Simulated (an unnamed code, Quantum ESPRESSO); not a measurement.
# BaF2 (Frankdicksonite): the LO frequency by hand

Aim: work out the LO frequency and the static dielectric constant of BaF2 (Frankdicksonite) from one linear-response run, then check them.

Method: DFT LDA, scalar-relativistic, plane waves, PseudoDojo norm-conserving pseudopotentials, in Quantum ESPRESSO 8.0 development, patched.

**1. The relaxed structure**

It takes space group Fm-3m (No. 225, cubic). Conventional cell: a = 6.060 Å, b = 6.060 Å, c = 6.060 Å, α = 90.00°, β = 90.00°, γ = 90.00°. Ba has 8 F at 2.62 Å nearest. F has 4 Ba at 2.62 Å nearest. Farther neighbours and most contacts between anions are not listed.

Structure file:

```cif
data_structure
_symmetry_space_group_name_H-M 'Fm-3m'
_symmetry_Int_Tables_number 225
_cell_length_a 6.0599
_cell_length_b 6.0599
_cell_length_c 6.0599
_cell_angle_alpha 90.000
_cell_angle_beta 90.000
_cell_angle_gamma 90.000
_cell_volume 222.54
loop_
_atom_site_label
_atom_site_type_symbol
_atom_site_symmetry_multiplicity
_atom_site_Wyckoff_symbol
_atom_site_fract_x
_atom_site_fract_y
_atom_site_fract_z
_atom_site_occupancy
Ba1 Ba 4 a 0.00000 0.00000 0.00000 1
F1 F 8 c 0.75000 0.25000 0.75000 1
```

This is the cell after its relaxation at this level of theory, not the database cell from which that began.

**2. What the response run gave**

A linear-response run on the relaxed cell, with the response to an electric field; only its zone-centre results are used. Cutoff 84 Ry, k mesh 8×8×8.

What it wrote:

```text
[banners, grids, parts of the stress and lines that vanish by symmetry left out]
Program PHONON v.8.0dev
     Dynamical matrices for q-points given in input
     (   1q-points):
[...]
Exchange-correlation= PW
                           (   1   4   0   0   0   0   0)
[...]
kinetic-energy cut-off    =      84.0000  Ry
     charge density cut-off    =     336.0000  Ry
     convergence threshold     =      1.0E-18
[...]
Exchange-correlation= PW
                           (   1   4   0   0   0   0   0)
[...]
q = (   0.0000000   0.0000000   0.0000000 )
     49 Sym.Ops. (with q -> -q+G )
     G cutoff =  558.0631  (  39189 G-vectors)     FFT grid: ( 48, 48, 48)
     number of k points=    29
[...]
Mode symmetry, O_h (m-3m)  point group:
[...]
Dielectric constant
[...]
End of electric fields calculation
          Dielectric constant in cartesian axis
          (       2.449199227      -0.000000000      -0.000000000 )
          (      -0.000000000       2.449199227      -0.000000000 )
          (      -0.000000000       0.000000000       2.449199227 )
          Effective charges (d Force / dE) in cartesian axis without acoustic sum rule applied (asr)
           atom    1  Ba    Mean Z*:        2.61765
      Ex  (        2.61765        0.00000        0.00000 )
      Ey  (        0.00000        2.61765        0.00000 )
      Ez  (        0.00000       -0.00000        2.61765 )
           atom    2  F     Mean Z*:       -1.30876
      Ex  (       -1.30876        0.00000        0.00000 )
      Ey  (        0.00000       -1.30876       -0.00000 )
      Ez  (        0.00000       -0.00000       -1.30876 )
           atom    3  F     Mean Z*:       -1.30876
      Ex  (       -1.30876        0.00000        0.00000 )
      Ey  (        0.00000       -1.30876       -0.00000 )
      Ez  (        0.00000       -0.00000       -1.30876 )
          Effective charges Sum: Mean:        0.00013
[...]
Effective charges (d Force / dE) in cartesian axis with asr applied:
           atom    1  Ba    Mean Z*:        2.61761
[...]
atom    2  F     Mean Z*:       -1.30880
[...]
atom    3  F     Mean Z*:       -1.30880
[...]
Dielectric constant from finite-differences
          (       2.449190594       0.000000000       0.000000000 )
          (      -0.000000000       2.449190594       0.000000000 )
          (       0.000000000       0.000000000       2.449190594 )
[...]
(      -0.000000000       0.000000000      -0.000000000 )
          (      -0.000000000       0.000000000      -0.000000000 )
[...]
(       0.000000000       0.000000000      -0.000000000 )
          (       0.119603654      -0.000000000      -0.000000000 )
          (       0.000000000       0.119603654      -0.000000000 )
          (       0.119603654       0.000000000      -0.000000000 )
          (      -0.000000000      -0.000000000       0.000000000 )
[...]
Representation #   1 modes #   1   2   3
[...]
End of self-consistent calculation
     Convergence has been achieved
     Representation #   2 modes #   4   5   6
[...]
End of self-consistent calculation
     Convergence has been achieved
     Representation #   3 modes #   7   8   9
[...]
End of self-consistent calculation
     Convergence has been achieved
[...]
Dielectric constant in cartesian axis
          (       2.449199227      -0.000000000      -0.000000000 )
          (      -0.000000000       2.449199227      -0.000000000 )
          (      -0.000000000       0.000000000       2.449199227 )
          Effective charges (d Force / dE) in cartesian axis without acoustic sum rule applied (asr)
           atom    1  Ba    Mean Z*:        2.61765
      Ex  (        2.61765        0.00000        0.00000 )
      Ey  (        0.00000        2.61765        0.00000 )
      Ez  (        0.00000       -0.00000        2.61765 )
           atom    2  F     Mean Z*:       -1.30876
      Ex  (       -1.30876        0.00000        0.00000 )
      Ey  (        0.00000       -1.30876       -0.00000 )
      Ez  (        0.00000       -0.00000       -1.30876 )
           atom    3  F     Mean Z*:       -1.30876
      Ex  (       -1.30876        0.00000        0.00000 )
      Ey  (        0.00000       -1.30876       -0.00000 )
      Ez  (        0.00000       -0.00000       -1.30876 )
          Effective charges Sum: Mean:        0.00013
[...]
Effective charges (d Force / dE) in cartesian axis with asr applied:
           atom    1  Ba    Mean Z*:        2.61761
[...]
atom    2  F     Mean Z*:       -1.30880
[...]
atom    3  F     Mean Z*:       -1.30880
[...]
q = (    0.000000000   0.000000000   0.000000000 )
[...]
freq (    1) =      -0.033256 [THz] =      -1.109297 [cm-1]
     freq (    2) =      -0.033256 [THz] =      -1.109297 [cm-1]
     freq (    3) =      -0.033256 [THz] =      -1.109297 [cm-1]
     freq (    4) =       6.061262 [THz] =     202.181923 [cm-1]
     freq (    5) =       6.061262 [THz] =     202.181923 [cm-1]
     freq (    6) =       6.061262 [THz] =     202.181923 [cm-1]
     freq (    7) =       7.757519 [THz] =     258.762969 [cm-1]
     freq (    8) =       7.757519 [THz] =     258.762969 [cm-1]
     freq (    9) =       7.757519 [THz] =     258.762969 [cm-1]
[...]
Mode symmetry, O_h (m-3m)  point group:
     freq (   1-   3) =         -1.1  [cm-1]   --> T_1u G_15  G_4- I
     freq (   4-   6) =        202.2  [cm-1]   --> T_1u G_15  G_4- I
     freq (   7-   9) =        258.8  [cm-1]   --> T_2g G_25' G_5+ R

   JOB DONE.
```

```tsv
quantity	value
cell volume Ω (Å³)	55.634
mass of Ba (u)	137.327
mass of F (u)	18.998
Born charge of Ba, raw (e)	2.618
Born charge of F, raw (e)	-1.309
ε∞	2.449
ω(TO) after the sum rule (cm⁻¹)	202.2
```

**3. The calculation**

The charges must sum to zero over the cell; taking off their mean, 0.000 e, leaves Z* = 2.618 e on Ba. In the polar mode Ba moves against the two F, so the reduced mass is μ = 137.33 × 38.00 / 175.32 = 29.762 u.

A longitudinal wave builds up a field that adds to the restoring force: ω(LO)² = ω(TO)² + 4π Z*² / (μ Ω ε∞), in Hartree atomic units. With μ = 54253 electron masses and Ω = 375.44 bohr³ the second term is 1.7260e-06 Ha², or 83138 cm⁻² (1 Ha = 219474.6 cm⁻¹).

So ω(LO) = √(40881 + 83138) = 352.2 cm⁻¹, and by the Lyddane-Sachs-Teller relation ε₀ = ε∞ (ω(LO)/ω(TO))² = 7.43.

**4. Check against the program**

The analysis program adds the same non-analytic term to the full matrix, here for q along (1 0 0).

What it wrote:

```text
[banners, grids, parts of the stress and lines that vanish by symmetry left out]
[banner, memory and clock lines left out]
Program DYNMAT v.8.0dev

     Reading Dynamical Matrix from file g.dyn
     ...Force constants read
     ...epsilon and Z* read
     ...Raman cross sections read

     Polarizability (A^3 units)
     multiply by 0.674279 for Clausius-Mossotti correction (not under assume_isolated = 'mt')
         6.415969   -0.000000   -0.000000
        -0.000000    6.415969    0.000000
        -0.000000   -0.000000    6.415969

     IR activities are in (D/A)^2/amu units
     Raman activities are in A^4/amu units
     multiply Raman by 0.206708 for Clausius-Mossotti correction (not under assume_isolated = 'mt')

# mode   [cm-1]    [THz]      IR          Raman   depol.fact
    1     -0.00   -0.0000    0.0000         0.0000    0.4844
    2     -0.00   -0.0000    0.0000         0.0000    0.3697
[...]
8    258.77    7.7579    0.0000         2.2135    0.7500
    9    352.17   10.5577    5.3115         0.0000    0.4047

[end of the log left out, with the tail of the file of modes that dynmat.x writes under the same name]
```

ε₀ comes from the program's run without a direction of q.

```tsv
quantity	by hand	program
ω(LO) (cm⁻¹)	352.2	352.2
ε₀	7.43	7.43
```

**5. What came out**

```
TO mode                    : 202.2 cm⁻¹
LO mode                    : 352.2 cm⁻¹
static dielectric constant : 7.430
```

The LO mode of BaF2 (Frankdicksonite) lies at 352 cm⁻¹, 150 cm⁻¹ above the TO mode; the formula meets the program within 0.1 cm⁻¹, as it must for a cubic crystal with one polar mode. ω(LO)² − ω(TO)² goes with Z*²/ε∞: an error of 5 % in ε∞ would move the LO mode by 5.7 cm⁻¹, and semilocal functionals tend to overestimate ε∞. These are harmonic values at zero temperature, at the volume of this functional, for the structure held cubic; stability elsewhere in the zone is no part of this calculation.

Measured cost of this study's runs, whether or not they are used above (LDA, BaF2, 3 atoms, k-mesh 8×8×8, cutoff 84 Ry), on shared hosts:

| program | run | hardware | runs | wall time |
| --- | --- | --- | --- | --- |
| Quantum ESPRESSO's pw.x | SCF | 4 MPI ranks of Arm Neoverse V1 | 1 | 15 s |
| Quantum ESPRESSO's ph.x | phonons by linear response | 4 MPI ranks of Arm Neoverse V1 | 1 | 15 min |
| Quantum ESPRESSO's dynmat.x | zone-centre modes, IR and Raman | 1 thread of Arm Neoverse V1 | 2 | 0.46 s each |

Each time is that of one step. Some steps read the files of earlier runs, which need not all be listed here.

[Host names and launcher messages were left out of these logs when they were recorded.]

[Logs are printed without paths, hosts, clocks, repeated set-up lines and the standing remarks that a program may print on its own settings, such as how far it seeks lower states.]

[Hosts, paths, dates, database ids (printed as entryN), source tags and the programs' standing remarks are cut or masked in the printed files.]
